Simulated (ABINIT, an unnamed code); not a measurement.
Planning a run of ABINIT 10.8.3.22 (patched build) on Ca2Sn (Fm-3m). The input:

```
acell 3*1.0 Angstrom
rprim 
  0.000000000000 3.780530860000 3.780530860000
  3.780530860000 0.000000000000 3.780530860000
  3.780530860000 3.780530860000 0.000000000000
ntypat 2
znucl 20 50
natom 3
typat 1 1 2
xred 
  0.750000000000 0.750000000000 0.750000000000
  0.250000000000 0.250000000000 0.250000000000
  0.000000000000 0.000000000000 0.000000000000
pp_dirpath "pseudos"
pseudos "Ca.upf, Sn.upf"
ecut 32
ngkpt 4 4 4
nshiftk 1
shiftk 0 0 0
kptopt 1
chksymbreak 0
iscf -2
irdden 1
istwfk *1
nband 96
nbdbuf 8
tolwfr 1e-09
nstep 60
prtvol 0
indata_prefix "in"
outdata_prefix "out"
tmpdata_prefix "tmp"
```

```sh
abinit run.abi > log
```

Q: Estimate wall time and host memory on 1 MPI rank of Arm Neoverse V1, shared host.

It took 2.5 min; on shared hardware allow 75 s to 5 min. Peak host memory was 0.15 GiB.

[Paths, hosts, dates, memory and timing lines, banners, echoed tables and standing remarks are left out of the program output.]

[Logs are printed without paths, hosts, clocks, repeated set-up lines and the standing remarks that a program may print on its own settings, such as how far it seeks lower states.]

[Runs of the session that timed out or met a known fault of the program may be left out.]

[Hosts, paths, dates, database ids (printed as entryN), source tags and the programs' standing remarks are cut or masked in the printed files.]

[G0W0 gaps are taken among the corrected bands and points alone; a level outside them can change the order at an edge.]

[Where the unnamed code stands beside ABINIT at settings called matched, ABINIT's density can come from a denser mesh and the files from another edition; pairs whose starting gaps differed by over 0.03 eV were left out, so agreement reads better than it is.]
